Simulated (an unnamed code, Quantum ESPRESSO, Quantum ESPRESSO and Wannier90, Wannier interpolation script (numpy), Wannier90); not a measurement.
# AlFe3: anomalous Hall and Nernst conductivities from Wannier functions

How large a transverse current does the Berry curvature of AlFe3 drive, and how does it follow the filling?

Program: Quantum ESPRESSO and Wannier90. Level of theory: PBE, plane waves, spinors with spin–orbit coupling; Wannier interpolation. Results are calculated unless marked as measured.

### 1. Starting point

It takes space group Fm-3m (No. 225, cubic). The conventional cell has a = 5.774 Å, b = 5.774 Å, c = 5.774 Å, α = 90.00°, β = 90.00°, γ = 90.00°. Al has 8 Fe at 2.50 Å nearest. Nearest to Fe lie 8 Fe at 2.50 Å. Nearest to Fe lie 4 Al at 2.50 Å and 4 Fe at 2.50 Å. Farther neighbours are not listed.

The cell is taken from the Materials Project. The cell comes from a database of computed structures and need not be a phase that has been made.

### 2. Self-consistent run

Without spin–orbit coupling the anomalous Hall conductivity of a collinear magnet vanishes, so the run uses two-component states. It also sets the energy scale for the windows of the Wannier step. With the coupling on, the direction of the moments lowers the symmetry and decides which components may be finite.

Starting order: parallel moments, majority spin along (0.00, 0.00, 1.00).

scf.in

```
&control
  calculation = 'scf', prefix = 'w', outdir = './tmp', pseudo_dir = './pseudo'
/
&system
  ibrav = 0, nat = 4, ntyp = 2
  ecutwfc = 77
  occupations = 'smearing', smearing = 'fd', degauss = 0.003675
  nbnd = 89
  noncolin = .true., lspinorb = .true.
  starting_magnetization(2) = 0.262, angle1(2) = 0.0000, angle2(2) = 0.0000
/
&electrons
  conv_thr = 1e-09, mixing_beta = 0.4, mixing_mode = 'plain', electron_maxstep = 100
/
CELL_PARAMETERS angstrom
 0.00000000 2.88714215 2.88714215
 2.88714215 0.00000000 2.88714215
 2.88714215 2.88714215 0.00000000
ATOMIC_SPECIES
 Al 1.0 Al.upf
 Fe 1.0 Fe.upf
ATOMIC_POSITIONS crystal
 Al 0.00000000 0.00000000 0.00000000
 Fe 0.50000000 0.50000000 0.50000000
 Fe 0.25000000 0.25000000 0.25000000
 Fe 0.75000000 0.75000000 0.75000000
K_POINTS automatic
 6 6 6 0 0 0
```

Launch:

```bash
> OMP_NUM_THREADS=1 mpirun -n 16 pw.x -nk 8 -in scf.in > scf.out
```

The program printed:

```text
[excerpt: banner, timings and solver notes left out]
Program PWSCF v.7.5 starts
     bravais-lattice index     =            0
     lattice parameter (alat)  =       7.7158  a.u.
     unit-cell volume          =     324.8113 (a.u.)^3
     number of atoms/cell      =            4
     number of atomic types    =            2
     number of electrons       =        51.00
     number of Kohn-Sham states=           89
     kinetic-energy cutoff     =      77.0000  Ry
     charge density cutoff     =     308.0000  Ry
     scf convergence threshold =      1.0E-09
     mixing beta               =       0.4000
     number of iterations used =            8  plain     mixing
     Exchange-correlation= PBE
                           (   1   4   3   4   0   0   0)
     Noncollinear calculation with spin-orbit
     celldm(1)=   7.715819  celldm(2)=   0.000000  celldm(3)=   0.000000
     celldm(4)=   0.000000  celldm(5)=   0.000000  celldm(6)=   0.000000
     crystal axes: (cart. coord. in units of alat)
               a(1) = (   0.000000   0.707107   0.707107 )
               a(2) = (   0.707107   0.000000   0.707107 )
               a(3) = (   0.707107   0.707107   0.000000 )
     reciprocal axes: (cart. coord. in units 2 pi/alat)
               b(1) = ( -0.707107  0.707107  0.707107 )
               b(2) = (  0.707107 -0.707107  0.707107 )
               b(3) = (  0.707107  0.707107 -0.707107 )
     PseudoPot. # 1 for Al read from file:
     ./pseudo/Al.upf
     Pseudo is Norm-conserving + core correction, Zval =  3.0
     Generated using ONCVPSP code by D. R. Hamann
     PseudoPot. # 2 for Fe read from file:
     ./pseudo/Fe.upf
     Pseudo is Norm-conserving + core correction, Zval = 16.0
     Generated using ONCVPSP code by D. R. Hamann
     atomic species   valence    mass     pseudopotential
     Al                3.00     1.00000     Al( 1.00)
     Fe               16.00     1.00000     Fe( 1.00)
     16 Sym. Ops., with inversion, found
   Cartesian axes
     site n.     atom                  positions (alat units)
         1        Al     tau(   1) = (   0.0000000   0.0000000   0.0000000  )
         2        Fe     tau(   2) = (   0.7071068   0.7071068   0.7071068  )
         3        Fe     tau(   3) = (   0.3535534   0.3535534   0.3535534  )
         4        Fe     tau(   4) = (   1.0606602   1.0606602   1.0606602  )
     number of k points=    30  Fermi-Dirac smearing, width (Ry)=  0.0037
                       cart. coord. in units 2pi/alat
[... cut ...]
    14.2338  14.4386  14.5572  14.6102  14.7102  14.7411  14.8048  14.9648
    15.2329  15.3376  15.5462  15.5904  15.6466  15.7053  16.3659  16.9707
    17.0573  17.2447  17.5343  17.7286  17.7431  17.8691  21.7838  21.8363
    22.7315  22.7784  24.9921  25.2447  25.5580  25.7400  28.3398  28.5461
    29.5828  29.8173  30.0404  30.0718  30.3670  30.4933  31.6038  31.7134
    32.8599  33.0075  33.0761  33.1477  33.5452  33.6059  35.0038  35.2062
    35.7154
          k =-0.0000-0.7071 0.2357 (  3730 PWs)   bands (ev):
   -72.3165 -72.0551 -72.0531 -69.7350 -69.7328 -69.5964 -39.1262 -38.8986
   -38.8738 -38.6467 -38.4553 -38.4244 -37.9340 -37.6836 -37.6756 -36.0528
   -36.0404 -35.9420 -35.6206 -35.5793 -35.4893 -35.2583 -35.2210 -35.0871
     9.6576   9.9667  10.6715  11.0049  11.2997  11.7392  12.0602  12.2767
    12.6378  12.7484  12.8135  13.2176  13.4358  13.5865  14.0750  14.1939
    14.2269  14.4390  14.5648  14.6075  14.6992  14.7494  14.7942  14.9680
    15.2331  15.3429  15.5767  15.5846  15.6275  15.7020  16.3650  16.9833
    17.0441  17.2423  17.5332  17.7279  17.7466  17.8704  21.7839  21.8359
    22.7320  22.7781  24.9920  25.2447  25.5580  25.7399  28.3397  28.5461
    29.5829  29.8173  30.0403  30.0721  30.3671  30.4932  31.6036  31.7136
    32.8591  33.0079  33.0794  33.1448  33.5450  33.6059  35.0040  35.2061
    35.7157
     the Fermi energy is    15.8445 ev
!    total energy              =    -756.61658996 Ry
     estimated scf accuracy    <          2.1E-10 Ry
     smearing contrib. (-TS)   =      -0.00182023 Ry
     internal energy E=F+TS    =    -756.61476972 Ry
     The total energy is F=E-TS. E is the sum of the following terms:
     one-electron contribution =    -397.60888130 Ry
     hartree contribution      =     226.52628224 Ry
     xc contribution           =    -108.97083420 Ry
     ewald contribution        =    -476.56133647 Ry
     total magnetization       =    -0.00    -0.00     6.42 Bohr mag/cell
     absolute magnetization    =     7.18 Bohr mag/cell
     convergence has been achieved in  14 iterations
     XML data file, charge density, pseudopotentials, collected wavefunctions
     Called by init_run:
     Called by electrons:
     Called by c_bands:
     Called by *egterg:
     Called by h_psi:
                                        0.00s GPU  (     219 calls)
     General routines
     Parallel routines
=------------------------------------------------------------------------------=
   JOB DONE.
=------------------------------------------------------------------------------=
=------------------------------------------------------------------------------=
   JOB DONE.
=------------------------------------------------------------------------------=
```

It took 31 s on 16 MPI ranks of Intel Xeon 6975P-C (Granite Rapids), shared host; 7.9 min of CPU time.

This step gave:

- Fermi energy: 15.84 eV
- magnetization: 0, 0, 6.42 μB
- absolute magnetization: 7.18 μB

Spin moment in the sphere by atom:

| atom | x (μB) | y (μB) | z (μB) | size |
| --- | --- | --- | --- | --- |
| Al1 | 0.00 | 0.00 | -0.10 | 0.10 |
| Fe2 | 0.00 | 0.00 | 2.47 | 2.47 |
| Fe3 | 0.00 | 0.00 | 2.14 | 2.14 |
| Fe4 | 0.00 | 0.00 | 2.14 | 2.14 |

The run ends ferromagnetic, in the typed pattern.

### 3. States along a path

A path that lies mostly off the mesh serves as the test of the interpolation.

bands.in

```
&control
  calculation = 'bands', prefix = 'w', outdir = './tmp', pseudo_dir = './pseudo', verbosity = 'low'
/
&system
  ibrav = 0, nat = 4, ntyp = 2
  ecutwfc = 77
  occupations = 'smearing', smearing = 'fd', degauss = 0.003675
  nbnd = 89
  noncolin = .true., lspinorb = .true.
  starting_magnetization(2) = 0.262, angle1(2) = 0.0000, angle2(2) = 0.0000
/
&electrons
  conv_thr = 1e-09, mixing_beta = 0.4, mixing_mode = 'plain', electron_maxstep = 100, diago_full_acc = .true.
/
CELL_PARAMETERS angstrom
 0.00000000 2.88714215 2.88714215
 2.88714215 0.00000000 2.88714215
 2.88714215 2.88714215 0.00000000
ATOMIC_SPECIES
 Al 1.0 Al.upf
 Fe 1.0 Fe.upf
ATOMIC_POSITIONS crystal
 Al 0.00000000 0.00000000 0.00000000
 Fe 0.50000000 0.50000000 0.50000000
 Fe 0.25000000 0.25000000 0.25000000
 Fe 0.75000000 0.75000000 0.75000000
K_POINTS crystal_b
6
 0.00000000 0.00000000 0.00000000 10
 0.50000000 0.00000000 0.50000000 10
 0.62500000 0.25000000 0.62500000 10
 0.37500000 0.37500000 0.75000000 10
 0.00000000 0.00000000 0.00000000 10
 0.50000000 0.50000000 0.50000000 10
```

Launch:

```bash
> OMP_NUM_THREADS=1 mpirun -n 16 pw.x -nk 8 -in bands.in > bands.out
```

The program printed:

```text
[excerpt: banner, timings and solver notes left out]
[banner, memory and clock lines left out]
     bravais-lattice index     =            0
     lattice parameter (alat)  =       7.7158  a.u.
     unit-cell volume          =     324.8113 (a.u.)^3
     number of atoms/cell      =            4
     number of atomic types    =            2
     number of electrons       =        51.00
     number of Kohn-Sham states=           89
     kinetic-energy cutoff     =      77.0000  Ry
     charge density cutoff     =     308.0000  Ry
     Exchange-correlation= PBE
[...]
14.4100  14.4371  14.4792  14.5288  14.5511  14.7354  14.7513  14.9142
    14.9275  15.3607  15.5919  15.7703  15.7927  17.2410  17.2426  17.5219
    17.5325  17.6007  20.2138  20.2530  20.4482  20.4577  21.0489  21.0713
    21.1817  21.6061  21.6326  21.7109  23.9820  24.8462  27.4084  27.4322
    27.6012  27.6211  29.8177  29.8562  30.2026  30.2648  30.2749  30.2826
    30.4707  30.5230  35.2568  35.2850  35.3474  35.3771  36.7564  37.1552
    37.1841
     XML data file, pseudopotentials, collected wavefunctions
                                        0.00s GPU  (     300 calls)
                                        0.00s GPU  (     300 calls)
```

It took 30 s on 16 MPI ranks; 7.5 min of CPU time.

### 4. States on the Wannier mesh

This interface needs every point of a uniform mesh, without symmetry, and many empty states for the outer window.

nscf.in

```
&control
  calculation = 'nscf', prefix = 'w', outdir = './tmp', pseudo_dir = './pseudo', verbosity = 'low'
/
&system
  ibrav = 0, nat = 4, ntyp = 2
  ecutwfc = 77
  occupations = 'smearing', smearing = 'fd', degauss = 0.003675
  nbnd = 150
  noncolin = .true., lspinorb = .true.
  starting_magnetization(2) = 0.262, angle1(2) = 0.0000, angle2(2) = 0.0000
  nosym = .true., noinv = .true.
/
&electrons
  conv_thr = 1e-09, mixing_beta = 0.4, mixing_mode = 'plain', electron_maxstep = 100, diago_full_acc = .true.
/
CELL_PARAMETERS angstrom
 0.00000000 2.88714215 2.88714215
 2.88714215 0.00000000 2.88714215
 2.88714215 2.88714215 0.00000000
ATOMIC_SPECIES
 Al 1.0 Al.upf
 Fe 1.0 Fe.upf
ATOMIC_POSITIONS crystal
 Al 0.00000000 0.00000000 0.00000000
 Fe 0.50000000 0.50000000 0.50000000
 Fe 0.25000000 0.25000000 0.25000000
 Fe 0.75000000 0.75000000 0.75000000
K_POINTS crystal
64
 0.0000000000 0.0000000000 0.0000000000 0.01562500
 0.0000000000 0.0000000000 0.2500000000 0.01562500
 0.0000000000 0.0000000000 0.5000000000 0.01562500
 ... (the rest of the uniform mesh)
```

Launch:

```bash
> OMP_NUM_THREADS=1 mpirun -n 16 pw.x -nk 8 -in nscf.in > nscf.out
```

The program printed:

```text
[excerpt: banner, timings and solver notes left out]
[banner, memory and clock lines left out]
     bravais-lattice index     =            0
     lattice parameter (alat)  =       7.7158  a.u.
     unit-cell volume          =     324.8113 (a.u.)^3
     number of atoms/cell      =            4
     number of atomic types    =            2
     number of electrons       =        51.00
     number of Kohn-Sham states=          150
     kinetic-energy cutoff     =      77.0000  Ry
     charge density cutoff     =     308.0000  Ry
[...]
48.4983  48.8072  49.2564  49.2797  49.4621  49.4824  50.5336  51.0467
    51.2972  51.3161  51.5616  51.5791  52.1945  52.3985  54.1669  54.2104
    54.6237  54.6787  54.7219  54.9374  55.8034  55.8192  55.9475  55.9634
    56.4079  56.7154  59.2576  59.2916  59.6168  59.6457  59.9246  60.0760
    60.0761  60.1022  60.4223  60.5181  60.5218  60.8261
     the Fermi energy is    15.7731 ev
     (compare with:    15.8445 eV, computed in scf)
     XML data file, pseudopotentials, collected wavefunctions
                                        0.00s GPU  (     296 calls)
                                        0.00s GPU  (     296 calls)
```

The job ended after 60 s (16 MPI ranks).

### 5. The interface to Wannier90

Overlaps between neighbouring points give spreads and the position operator; the spin matrices serve the spin current.

pw2wan.in

```
&inputpp
  outdir = './tmp', prefix = 'w', seedname = 'w'
  write_mmn = .true., write_amn = .true., write_spn = .true., spn_formatted = .true.
/
```

Launch:

```bash
> OMP_NUM_THREADS=1 mpirun -n 16 pw2wannier90.x -in pw2wan.in > pw2wannier90.out
```

The program printed:

```text
[excerpt: banner, timings and solver notes left out]
[banner, memory and clock lines left out]
     Reading nscf_save data
     ./tmp/w.save/
     IMPORTANT: XC functional enforced from input :
     Exchange-correlation= PBE
                           (   1   4   3   4   0   0   0)
     Any further DFT definition will be discarded
     Please, verify this is what you really want
     Reading collected, re-writing distributed wavefunctions
      Spin CASE ( non-collinear )
  Wannier mode is: standalone
  -----------------
  *** Reading nnkp
  -----------------
[...]
0.000000    0.000000    0.000000  1  1  1    1.000000
[... cut ...]
  *** Compute  A projections
  Number of local k points =       64
  AMN calculated
  ---------------
  *** Compute  M
  ---------------
  Number of local k points =       64
  MMN calculated
  ------------------
  *** Compute  Spin
  ------------------
  Number of local k points =       64
  SPIN calculated
  *** Orbital terms are not computed
  *** SHC terms are not computed
  ----------------
  *** Write bands
  ----------------
  *** Plot info is not printed
  *** Parity info is not printed
  ------------
  *** Stop pp
  ------------
     Internal routines:
     Internal routines:
```

The job ended after 19 s (16 MPI ranks).

### 6. Wannier90

The subspace is chosen for smoothness across the zone with the frozen states kept; with no localisation steps the functions are the projections of the trial orbitals on that subspace.

w.win

```
num_wann = 62
num_bands = 126
exclude_bands = 1-24
dis_win_max = 59.04
dis_froz_max = 18.84
dis_num_iter = 40
dis_conv_tol = 1e-7
dis_mix_ratio = 0.8
num_iter = 0
conv_tol = 1e-6
conv_window = 4
num_print_cycles = 50
guiding_centres = true
spinors = true
spn_formatted = true
write_u_matrices = true
begin projections
f=0.000000,0.000000,0.000000:s;p
f=0.500000,0.500000,0.500000:s;p;d
f=0.250000,0.250000,0.250000:s;p;d
f=0.750000,0.750000,0.750000:s;p;d
end projections
begin unit_cell_cart
ang
 0.00000000 2.88714215 2.88714215
 2.88714215 0.00000000 2.88714215
 2.88714215 2.88714215 0.00000000
end unit_cell_cart
begin atoms_frac
Al 0.00000000 0.00000000 0.00000000
Fe 0.50000000 0.50000000 0.50000000
Fe 0.25000000 0.25000000 0.25000000
Fe 0.75000000 0.75000000 0.75000000
end atoms_frac
mp_grid = 4 4 4
begin kpoints
 0.0000000000 0.0000000000 0.0000000000
 0.0000000000 0.0000000000 0.2500000000
 0.0000000000 0.0000000000 0.5000000000
 ... (the rest of the uniform mesh)
end kpoints
```

Launch:

```bash
> OMP_NUM_THREADS=1 mpirun -n 16 wannier90.x w > wannier90.out
```

The program printed:

```text
[excerpt: banners, tables of k-points and intermediate centres left out]
                                    SYSTEM
                                    ------
                              Lattice Vectors (Ang)
                    a_1     0.000000   2.887142   2.887142
                    a_2     2.887142   0.000000   2.887142
                    a_3     2.887142   2.887142   0.000000
                   Unit Cell Volume:      48.13207  (Ang^3)
                        Reciprocal-Space Vectors (Ang^-1)
                    b_1    -1.088132   1.088132   1.088132
                    b_2     1.088132  -1.088132   1.088132
                    b_3     1.088132   1.088132  -1.088132
 *----------------------------------------------------------------------------*
 |   Site       Fractional Coordinate          Cartesian Coordinate (Ang)     |
 +----------------------------------------------------------------------------+
 | al   1   0.00000   0.00000   0.00000   |    0.00000   0.00000   0.00000    |
 | fe   1   0.50000   0.50000   0.50000   |    2.88714   2.88714   2.88714    |
 | fe   2   0.25000   0.25000   0.25000   |    1.44357   1.44357   1.44357    |
 | fe   3   0.75000   0.75000   0.75000   |    4.33071   4.33071   4.33071    |
 *----------------------------------------------------------------------------*
[... cut ...]
  WF centre and spread   44  (  1.443571,  1.443571,  1.443571 )     0.59574610
  WF centre and spread   45  (  4.330713,  4.330713,  4.330713 )     1.65118893
  WF centre and spread   46  (  4.330713,  4.330713,  4.330713 )     1.71854567
  WF centre and spread   47  (  4.330713,  4.330713,  4.330713 )     1.69982187
  WF centre and spread   48  (  4.330713,  4.330713,  4.330713 )     1.75311386
  WF centre and spread   49  (  4.330713,  4.330713,  4.330713 )     1.69983479
  WF centre and spread   50  (  4.330713,  4.330713,  4.330713 )     1.75312673
  WF centre and spread   51  (  4.330713,  4.330713,  4.330713 )     1.69983479
  WF centre and spread   52  (  4.330713,  4.330713,  4.330713 )     1.75312673
  WF centre and spread   53  (  4.330713,  4.330713,  4.330713 )     0.54527558
  WF centre and spread   54  (  4.330713,  4.330713,  4.330713 )     0.60632167
  WF centre and spread   55  (  4.330713,  4.330713,  4.330713 )     0.55333181
  WF centre and spread   56  (  4.330713,  4.330713,  4.330713 )     0.59575294
  WF centre and spread   57  (  4.330713,  4.330713,  4.330713 )     0.55333181
  WF centre and spread   58  (  4.330713,  4.330713,  4.330713 )     0.59575294
  WF centre and spread   59  (  4.330713,  4.330713,  4.330713 )     0.54527374
  WF centre and spread   60  (  4.330713,  4.330713,  4.330713 )     0.60634625
  WF centre and spread   61  (  4.330713,  4.330713,  4.330713 )     0.55334558
  WF centre and spread   62  (  4.330713,  4.330713,  4.330713 )     0.59574610
  Sum of centres and spreads (155.905676,155.905676,155.905676 )    70.28927044
         Spreads (Ang^2)       Omega I      =    38.832322066
        ================       Omega D      =     0.000748819
                               Omega OD     =    31.456199555
    Final Spread (Ang^2)       Omega Total  =    70.289270439
 Writing checkpoint file w.chk... done
 *---------------------------------------------------------------------------*
 |                               PLOTTING                                    |
 *---------------------------------------------------------------------------*
 *===========================================================================*
 *===========================================================================*
 All done: wannier90 exiting
```

Wannier90's subspace iteration was stopped at its cap, which is common practice; the check of the interpolation is the first test of the model.

Numbers from this step:

```
gauge-invariant spread : 38.83 Å²
diagonal spread        : 7.49e-4 Å²
off-diagonal spread    : 31.46 Å²
total spread           : 70.29 Å²
```

[end of part 1 of 4]

[Logs and program files are shortened in this print: banners, set-up blocks, solver, clock and traceback lines can be left out without a mark of their own.]

[Logs are printed without paths, hosts, clocks, repeated set-up lines and the standing remarks that a program may print on its own settings, such as how far it seeks lower states.]

[Hosts, paths, dates, database ids (printed as entryN), source tags and the programs' standing remarks are cut or masked in the printed files.]

[Where a cell is said to come from a database of computed structures, the database is the Materials Project.]

[Lattice constants of own cells that a recipe calls measured were typed without a cited source.]
